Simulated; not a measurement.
# Optical response of a layer of WSO (model structure), part 2 of 2

A sheet has no bulk dielectric constant, so the results for WSO (model structure) are given per area. The structure is a model built here, which may or may not match a known phase.

DFT, PBE, plane-wave PAW, default files, scalar-relativistic, independent-particle optical response without local fields.

So far: The structure; Relaxation.

### Step 3. Ground state and bands

The self-consistent density comes first; it also tells whether there is a gap, which decides the occupations and the need for a Drude term.

This step: DFT, PBE, plane-wave PAW, default files, scalar-relativistic, ground state.

File input.yaml:

```yaml
crystal:
  lattice:
    - [3.0054198889, 0.0, 0.0]
    - [1.5027099444, 2.6027699728, 0.0]
    - [0.0, 0.0, 29.4699852941]
  atoms:
    - { symbol: W, position: [0.3333333333, 0.3333333333, 0.3296899222] }
    - { symbol: S, position: [0.0, 0.0, 0.2742074772] }
    - { symbol: O, position: [0.0, 0.0, 0.3692456384] }
  periodic: [true, true, false]
kpoints:
  mp_grid: { grid: [9, 9, 1] }
  band_path:
    path:
      - [0.0, 0.0, 0.0]
      - [0.0, -0.5, 0.0]
      - [0.33333333, -0.33333333, 0.0]
      - [0.0, 0.0, 0.0]
    npoints: 20
scf:
  occupations: { method: fermi_dirac, width: 0.05 }
  n_extra_bands: 7
hamiltonian:
  xc: pbe
  pseudopotentials: { kind: paw }
output:
  forces: true
  stress: true
  populations: true
  write_bands: true
  write_density: true
  write_potential: true
  elf: true
  volumetric_format: npy
```

On the command line:

```
$ dft run input.yaml --threads 4 --pin off --max-ram 8192MiB --backend cpu --events-out ev --progress --plain --runs-dir out
```

Numbers of over 12 decimals in the logs are rounded to 6 here.

The log of the run:

```text
[...]
Crystal: 3 atoms, lattice volume = 230.527 Å³
Basis set: ecut = 420 eV, 4359 PW (Γ), exchange–correlation on 48×48×400 points (8 copies of the dense FFT grid, shifted against one another)
Bands: 20, of which v1, the nominal top of the filled ones, is band 13 counted from 1 (12 counted from 0)
Symmetry: 6 space group operations
[...]
k-points: 12 of 81 (time reversal used)
[...]
SCF iter   1: F=—  HF=-11855.678825 eV  |F-HF|=—  |Δ(HF+E_count)|=         —  Δρ=4.26e-3  dr2=6.29e-2  ethr=1.77e-3  ⟨swp⟩=16.2  Hψ=2528  notcnv=0  defer=1
[...]
SCF iter   9: F=-11855.677233 eV  HF=-11855.677233 eV  |F-HF|=2.91e-9  |Δ(HF+E_count)|=   6.59e-8  Δρ=3.52e-6  dr2=1.74e-8  ethr=3.85e-10  ⟨swp⟩=29.8  Hψ=3042  notcnv=0
SCF 1 converged in 9 iterations: F = -11855.677233 eV  dr2 = 1.74e-8
[...]
NSCF: frozen V_eff on 61 k-points
SCF converged after 9 iterations
Free energy (F): -11855.677233 eV
[...]
Internal energy: -11855.677233 eV  (E = F + TS)
E sigma→0 (E₀):  -11855.677233 eV
Entropy (-TS):   -0.000000 eV (-0.000 meV/atom)
Fermi energy:    -4.855356 eV
[...]
--- Forces (eV/Å), atoms counted from 1 ---
  atom   1  W      0.00000000     0.00000000    -0.00580537
  atom   2  S      0.00000000     0.00000000     0.00677196
  atom   3  O      0.00000000     0.00000000    -0.00094866
  max |Σ_I F_I| component: 1.79e-5 eV/Å
--- 2D stress c σ (N/m, compression-positive) ---
       -0.010736       0.000000       0.000000
        0.000000      -0.010736       0.000000
        0.000000       0.000000       0.000000
  P = ½ c Tr σ = -0.0107 N/m
--- Band table (eV; the first three rows and the last of 12) ---
  k-point 0: bands = [... 9 lower, -9.1039, -7.8393, -7.8393, -5.6140, -3.2784, -3.2784, -2.7513, -2.7513, ... 3 higher]
  k-point 1: bands = [... 9 lower, -9.1457, -8.2154, -8.0175, -5.8580, -3.4452, -3.2817, -3.0253, -2.4883, ... 3 higher]
  k-point 2: bands = [... 9 lower, -9.9391, -8.4806, -8.2250, -6.6107, -3.6644, -3.3165, -2.8152, -1.8337, ... 3 higher]
  k-point 11: bands = [... 9 lower, -10.6443, -9.8199, -8.8199, -6.5619, -4.0631, -2.4845, -1.6290, -0.8795, ... 3 higher]
  the weakly bound empty levels are not read free of the cell's end (no_gap_told)
--- Löwdin populations: 3 sites ---
  site symbol       q [e]
     0      W     13.1176
     1      S      6.0701
     2      O      6.5963
  spilling = 0.008305 (of n_electrons = 26.000000)
```

Elapsed: 5.9 s, on 4 threads of Arm Neoverse V1, shared host; peak memory 0.53 GiB; 22 s of CPU time.

The column dr2 measures how far the density is from self-consistency, as an energy; F and HF (Harris–Foulkes) agree once it is small.

Numbers from this step:

```
free energy                  : -11855.6772 eV
Fermi energy                 : -4.855 eV
gap by band count            : 1.551 eV
electrons                    : 26
symmetry operations          : 6
gap on the path              : 1.551 eV
least direct gap on the path : 2.326 eV
```

There is a gap, 1.55 eV on the path, so no carriers' term is needed. The cell is left with forces up to 0.01 eV/Å after its relaxation.

Electronic bands along the path, in eV, zero at the Fermi level; v1 is the highest filled band, c1 the lowest empty one:

```
  point     v4     v3     v2     v1    c1    c2    c3    c4
      Γ  -4.25  -2.98  -2.98  -0.76  1.58  1.58  2.10  2.10
halfway  -5.35  -3.66  -3.37  -1.95  1.19  1.56  2.17  3.19
      M  -5.87  -3.78  -3.09  -2.10  1.76  2.22  2.79  3.85
halfway  -5.41  -4.42  -3.81  -1.83  1.33  2.31  3.25  3.35
      K  -5.79  -4.96  -3.96  -1.71  0.79  2.37  3.23  3.98
halfway  -5.19  -4.13  -3.39  -2.01  1.03  1.88  2.17  3.39
      Γ  -4.25  -2.98  -2.98  -0.76  1.58  1.58  2.10  2.10
```

Electrostatic potential energy in the ca plane at fractional y = 1.000, with atoms of S and O within 0.2 Å of it. With pseudopotentials it is smooth inside the atoms' cores, unlike the true potential.

Values in eV, 5 rows by 16 columns, each cell a mean:
```
 -1  -1  -1  -1  -1  -1 -15 -39 -13 -17 -28   0   1   1   1   1
 -1  -1  -1  -1  -1  -1  -4 -13 -15 -16  -4   0   1   1   1   1
 -1  -1  -1  -1  -1  -1  -2  -5 -19 -21  -3   0   1   1   1   1
 -1  -1  -1  -1  -1  -1  -7 -22 -13 -13  -9   1   1   1   1   1
 -1  -1  -1  -1  -1  -1 -18 -39 -15 -20 -34   0   1   1   1   1
```
Atoms in or near the plane, at fractional coordinates: S at (0.27, 0.00), O at (0.37, 0.00).

Valence density in the ca plane at fractional y = 1.000, with atoms of S and O within 0.2 Å of it. It is the smooth field of the valence electrons, not physical close to the nuclei.

Ten steps, logarithmic in the rise over the least value, from '0' (0.0 e/Å³) to '9' (6.8 e/Å³), each cell a mean:
```
00000000000000002455565434699741000000000000
00000000000000001345655444566521000000000000
00000000000000000134444455443210000000000000
00000000000000000112333465432100000000000000
00000000000000000123333455432100000000000000
00000000000000001234554444454320000000000000
00000000000000001356665434688631000000000000
00000000000000002465355434799841000000000000
```
Atoms in or near the plane, at fractional coordinates: S at (0.27, 0.00), O at (0.37, 0.00).

### Step 4. Spectrum

With the density converged, the vertical transitions are summed over the zone.

This step: DFT, PBE, plane-wave PAW, default files, scalar-relativistic, independent-particle optical response without local fields.

input.yaml, the sections that differ from step 3:

```yaml
kpoints:
  mp_grid: { grid: [9, 9, 1] }
scf:
  occupations: { method: fixed }
output:
  optics:
    e_range: [0, 15]
    de: 0.05
    sigma: 0.2
    nscf_kmesh: { grid: [21, 21, 1] }
    bands: { spectra_wanted_up_to: 15 }
# crystal, hamiltonian: as in step 3
```

The log of the run:

```text
[...]
Crystal: 3 atoms, lattice volume = 230.527 Å³
Basis set: ecut = 420 eV, 4359 PW (Γ)
Bands: 17, of which v1, the nominal top of the filled ones, is band 13 counted from 1 (12 counted from 0)
Symmetry: 6 space group operations
[...]
k-points: 12 of 81 (time reversal used)
[...]
SCF iter   1: F=—  HF=-11855.678566 eV  |F-HF|=—  |Δ(HF+E_count)|=         —  Δρ=4.26e-3  dr2=6.29e-2  ethr=1.77e-3  ⟨swp⟩=7.8  Hψ=1424  notcnv=0  defer=24
[...]
SCF iter  13: F=-11855.677225 eV  HF=-11855.677225 eV  |F-HF|=3.64e-12  |Δ(HF+E_count)|=  3.82e-11  Δρ=2.02e-8  dr2=1.56e-12  ethr=1.00e-12  ⟨swp⟩=2.8  Hψ=438  notcnv=0
SCF 1 converged in 13 iterations: F = -11855.677225 eV  dr2 = 1.56e-12
[...]
output.optics: what the bands over the 56 summed would add to eps1, eps2 and the energy-loss function is held between a lower and an upper bound (7 Lanczos steps). eps1, eps2 and their loss function (loss_summed_bands) are given on every row as the summed bands alone make them. Along an axis, on a row where the two bounds hold the loss function to about 1 % of the greater of itself and 0.5 % of |1/eps|, its cell (loss_completed) is given, with the completed eps1 and eps2 that it is formed of (a cell that is left empty reads nan in the table and null in the record). The two bounds hold it so along every axis on all 301 rows up to 15.000 eV. [rest of the remark cut]
SCF converged after 13 iterations
Free energy (F): -11855.677225 eV
[...]
Internal energy: -11855.677225 eV  (E = F + TS)
E sigma→0 (E₀):  -11855.677225 eV
Fermi energy:    -5.613865 eV
[...]
--- Band table (eV; the first three rows and the last of 12) ---
  k-point 0: bands = [... 9 lower, -9.1038, -7.8392, -7.8392, -5.6139, -3.2783, -3.2783, -2.7513, -2.7513]
  k-point 1: bands = [... 9 lower, -9.1456, -8.2153, -8.0175, -5.8579, -3.4451, -3.2816, -3.0251, -2.4883]
  k-point 2: bands = [... 9 lower, -9.9390, -8.4804, -8.2249, -6.6106, -3.6643, -3.3164, -2.8151, -1.8336]
  k-point 11: bands = [... 9 lower, -10.6442, -9.8198, -8.8198, -6.5618, -4.0630, -2.4844, -1.6289, -0.8795]
```

Elapsed: 49 s, on 4 threads; peak memory 1.2 GiB.

This step gave:

```
static polarisability along x                         : 5.460 Å
onset (0.5 % absorbance, or the direct gap if higher) : 2.326 eV
strongest absorbance peak                             : 4.967 eV
peak absorbance                                       : 24.33 %
least direct gap on the mesh                          : 2.326 eV
bands summed                                          : 56
spectra valid up to                                   : 21.02 eV
program's estimate of the k-sum error in Im epsilon   : 0.69 %
electrons in the f-sum                                : 19.06
```

Table of absorbance of the free sheet, E ∥ x or y by photon energy; read off at these points:

photon energy (eV), absorbance of the free sheet, E ∥ x or y (%) and a bar:
```
     1.50        0.0 
     2.00        0.1 
     2.50        9.6 ############
     3.00       13.1 ################
     3.30       14.6 ##################
     3.50       12.1 ###############
     4.00        9.6 ############
     4.20       14.0 #################
     4.50       12.3 ###############
     5.00       24.2 ##############################
     5.50       14.1 ##################
     6.00       15.8 ####################
     6.50       11.6 ##############
     7.00       10.2 #############
     7.50       13.8 #################
     8.00       12.0 ###############
     8.50       16.2 ####################
     9.00       13.0 ################
     9.50        9.3 ############
    10.00        9.6 ############
    10.50        9.2 ###########
    11.00        8.0 ##########
    11.50        9.8 ############
    11.75       11.2 ##############
    12.00        9.7 ############
    12.50        9.4 ############
    13.00        5.1 ######
    13.50        6.4 ########
    14.00        6.9 #########
    14.50        5.7 #######
    15.00        6.0 #######
```

Im polarisability per area, E ∥ x or y against photon energy; read off at these points:

```
photon energy (eV)  Im polarisability per area, E ∥ x or y (Å)
              1.50                                           0
              2.00                                      0.0855
              2.50                                        6.74
              3.00                                        7.94
              3.25                                        8.33
              3.50                                        6.23
              4.00                                        4.21
              4.20                                        6.16
              4.50                                        4.92
              5.00                                        10.3
              5.50                                        4.72
              6.00                                        4.97
              6.50                                        3.19
              7.00                                        2.56
              7.50                                        3.38
              8.00                                        2.69
              8.50                                        3.60
              9.00                                        2.62
              9.50                                        1.70
             10.00                                        1.68
             10.50                                        1.52
             11.00                                        1.25
             11.50                                        1.49
             12.00                                        1.42
             12.50                                        1.31
             13.00                                       0.648
             13.50                                       0.791
             14.00                                       0.832
             14.50                                       0.661
             15.00                                       0.672
```

Re polarisability per area, E ∥ x or y against photon energy:

```
photon energy (eV)  Re polarisability per area, E ∥ x or y (Å)
               0.0                                        5.46
               0.5                                        5.56
               1.0                                        5.88
               1.5                                        6.60
               2.0                                        8.66
               2.5                                        10.2
               3.0                                        5.40
               3.5                                        1.11
               4.0                                        4.32
               4.5                                        3.66
               5.0                                       0.130
               5.5                                       -1.26
               6.0                                       -1.19
               6.5                                       -1.44
               7.0                                      -0.480
               7.5                                      -0.462
               8.0                                      -0.649
               8.5                                       -1.06
               9.0                                       -1.82
               9.5                                       -1.45
              10.0                                       -1.14
              10.5                                       -1.25
              11.0                                       -1.04
              11.5                                      -0.696
              12.0                                       -1.16
              12.5                                       -1.51
              13.0                                       -1.11
              13.5                                      -0.792
              14.0                                      -0.908
              14.5                                      -0.803
              15.0                                      -0.749
```

The most distinct maxima of the absorbance of the free sheet, E ∥ x or y lie at 3.30, 4.95, 8.50 and 11.75 eV, the highest at 4.95 eV. 

### Step 5. Static response with local fields

A static field by perturbation theory: the induced potential is included, and the Born charges come with it.

This step: DFT, PBE, plane-wave PAW, default files, scalar-relativistic, static field response by perturbation theory with local fields.

input.yaml, as its differences from that of step 4:

```diff
@@ -17,8 +17,2 @@
   pseudopotentials: { kind: paw }
-output:
-  optics:
-    e_range: [0, 15]
-    de: 0.05
-    sigma: 0.2
-    nscf_kmesh: { grid: [21, 21, 1] }
-    bands: { spectra_wanted_up_to: 15 }
+dielectric: {}
```

The log of the run:

```text
[...]
Crystal: 3 atoms, lattice volume = 230.527 Å³
Basis set: ecut = 420 eV, 4359 PW (Γ), exchange–correlation on 48×48×400 points (8 copies of the dense FFT grid, shifted against one another)
Bands: 17, of which v1, the nominal top of the filled ones, is band 13 counted from 1 (12 counted from 0)
Symmetry: 6 space group operations
k-points: 25 of 81 (irreducible under 2 space group operations, time reversal used)
[...]
SCF iter   1: F=—  HF=-11855.678476 eV  |F-HF|=—  |Δ(HF+E_count)|=         —  Δρ=4.26e-3  dr2=6.28e-2  ethr=1.77e-3  ⟨swp⟩=7.7  Hψ=2985  notcnv=0  defer=50
[...]
SCF iter  14: F=-11855.677233 eV  HF=-11855.677233 eV  |F-HF|=3.27e-11  |Δ(HF+E_count)|=  1.82e-11  Δρ=5.57e-8  dr2=1.70e-11  ethr=1.00e-12  ⟨swp⟩=2.6  Hψ=692  notcnv=0
SCF 1 converged in 14 iterations: F = -11855.677233 eV  dr2 = 1.70e-11
[...]
DFPT response loops at Γ: preconditioner auto → none (the input reference at scf.mixing.eps_inf says where Resta's filter doesn't serve); β = 0.50; Broyden in place of MSR1
── the response to a field inside a basis, on 10×10×1 k-points: an SCF that follows is theirs, and a resumed run solves both again ──
Bands: 14, of which v1, the nominal top of the filled ones, is band 13 counted from 1 (12 counted from 0)
k-points: 30 of 100 (irreducible under 2 space group operations, time reversal used)
[...]
Eigensolver: Dense (30 Hₖ)
SCF iter   1: F=—  HF=-11855.672363 eV  |F-HF|=—  |Δ(HF+E_count)|=         —  Δρ=1.57e-4  dr2=1.13e-5  ethr=1.00e-1
[...]
SCF iter   5: F=-11855.672368 eV  HF=-11855.672368 eV  |F-HF|=3.72e-9  |Δ(HF+E_count)|=   8.29e-7  Δρ=9.58e-6  dr2=9.02e-8  ethr=3.75e-8
SCF 1 converged in 5 iterations: F = -11855.672368 eV  dr2 = 9.02e-8
[...]
SCF converged after 14 iterations
Free energy (F): -11855.677233 eV
[...]
Internal energy: -11855.677233 eV  (E = F + TS)
E sigma→0 (E₀):  -11855.677233 eV
Fermi energy:    -5.613977 eV
[...]
--- Band table (eV; the first three rows and the last of 25) ---
  k-point 0: bands = [... 9 lower, -9.1039, -7.8393, -7.8393, -5.6140, -3.2784, -3.2784, -2.7513, -2.7513]
  k-point 1: bands = [... 9 lower, -9.1457, -8.2154, -8.0175, -5.8580, -3.4452, -3.2817, -3.0253, -2.4883]
  k-point 2: bands = [... 9 lower, -9.9391, -8.4805, -8.2250, -6.6107, -3.6644, -3.3165, -2.8152, -1.8337]
  k-point 24: bands = [... 9 lower, -10.1874, -9.8124, -8.6644, -6.7197, -3.6982, -2.5582, -1.7018, -1.2407]
--- Dielectric response (ions clamped): 3 representative field directions + reference, inside a basis on a mesh of 100 k-points (Σ response iterations 18) ---
  ε∞ (high-frequency dielectric tensor):
        3.220810     0.000000    -0.000000
        0.000000     3.220810     0.000000
       -0.000000     0.000000     1.145541
  α∞ (the layer's polarisability for a field applied outside it; Å, Gaussian; ε∞ is over the cell's 29.470 Å):
        5.208125     0.000000    -0.000000
        0.000000     5.208125     0.000000
       -0.000000     0.000000     0.341316
  Born effective charges Z* (e; rows j = field, columns β = displacement):
    site 0:
         1.59046    0.00000    0.00000
         0.00000    1.59046    0.00000
         0.00000    0.00000    0.20946
    site 1:
         0.60784    0.00000   -0.00000
         0.00000    0.60784    0.00000
        -0.00000    0.00000    0.01493
    site 2:
        -2.19830   -0.00000    0.00000
        -0.00000   -2.19830   -0.00000
         0.00000   -0.00000   -0.22439
  Z* charge neutrality: 1.032e-3 e pre-enforcement
  solved inside a basis spanned on kpoints, on 10×10×1 k-points, its susceptibility summed on 14×14×1: ε∞ is read to err by 8.7e-3, Z* by 1.5e-2 e (field_mesh: kpoints solves on kpoints); Z* is corrected for what the basis lacks
```

The job ended after 29 s (4 threads; peak memory 0.89 GiB; 1.8 min of CPU time).

Read-outs, printed or worked out from the files:

| Quantity | Value |
| --- | --- |
| static polarisability along x | 5.208 Å |

Polarisability per area with local fields (Å):

```
5.21 0.00 0.00
0.00 5.21 0.00
0.00 0.00 0.34
```

Diagonal elements. Born, by row:

```
atom  Z*xx (e)  Z*yy (e)  Z*zz (e)
  W1      1.59      1.59     0.209
  S2     0.608     0.608     0.015
  O3    -2.198    -2.198    -0.224
```

The principal values of the polarisability per area with local fields are 0.34, 5.21 and 5.21 Å.

### Step 6. Results

- gap on the path: 1.55 eV
- least direct gap on the path: 2.33 eV
- static polarisability along x: 5.46 Å
- onset (0.5 % absorbance, or the direct gap if higher): 2.33 eV
- strongest absorbance peak: 4.97 eV
- peak absorbance: 24.3 %
- static polarisability along x (static response with local fields): 5.21 Å

In words: At this level (PBE, independent particles) the WSO sheet has a static in-plane polarisability of 5.46 Å (5.21 Å with local fields) and absorbs 3.0 % of green light at normal incidence. The gap is indirect (1.55 eV), so absorption without phonons can begin only at the direct gap of 2.33 eV. Lines 0.2 eV wide carry a tail of absorption under the direct gap, past the threshold already at 2.09 eV. In the base run the highest peak of the absorbance is 24.3 % of normally incident light, at 4.97 eV (E ∥ x, up to 15 eV). With local fields and the functional's kernel the static response is 5.21 against 5.46 for independent particles (-5 %). In the base spectrum excitons and phonon-assisted transitions are missing, and so are local fields; PBE gaps are as a rule too small, which pulls the onset down and the polarisability up. In the base run ε includes the program's bounded estimate of what the bands above those summed add. Spin-orbit coupling is left out although heavy atoms are present. In the base run the cell is 29.5 Å high, and the in-plane polarisability is (ε − 1) times that height over 4π; a run in another cell uses its own height.

[Logs are printed without paths, hosts, clocks, repeated set-up lines and the standing remarks that a program may print on its own settings, such as how far it seeks lower states.]

[Hosts, paths, dates, database ids (printed as entryN), source tags and the programs' standing remarks are cut or masked in the printed files.]
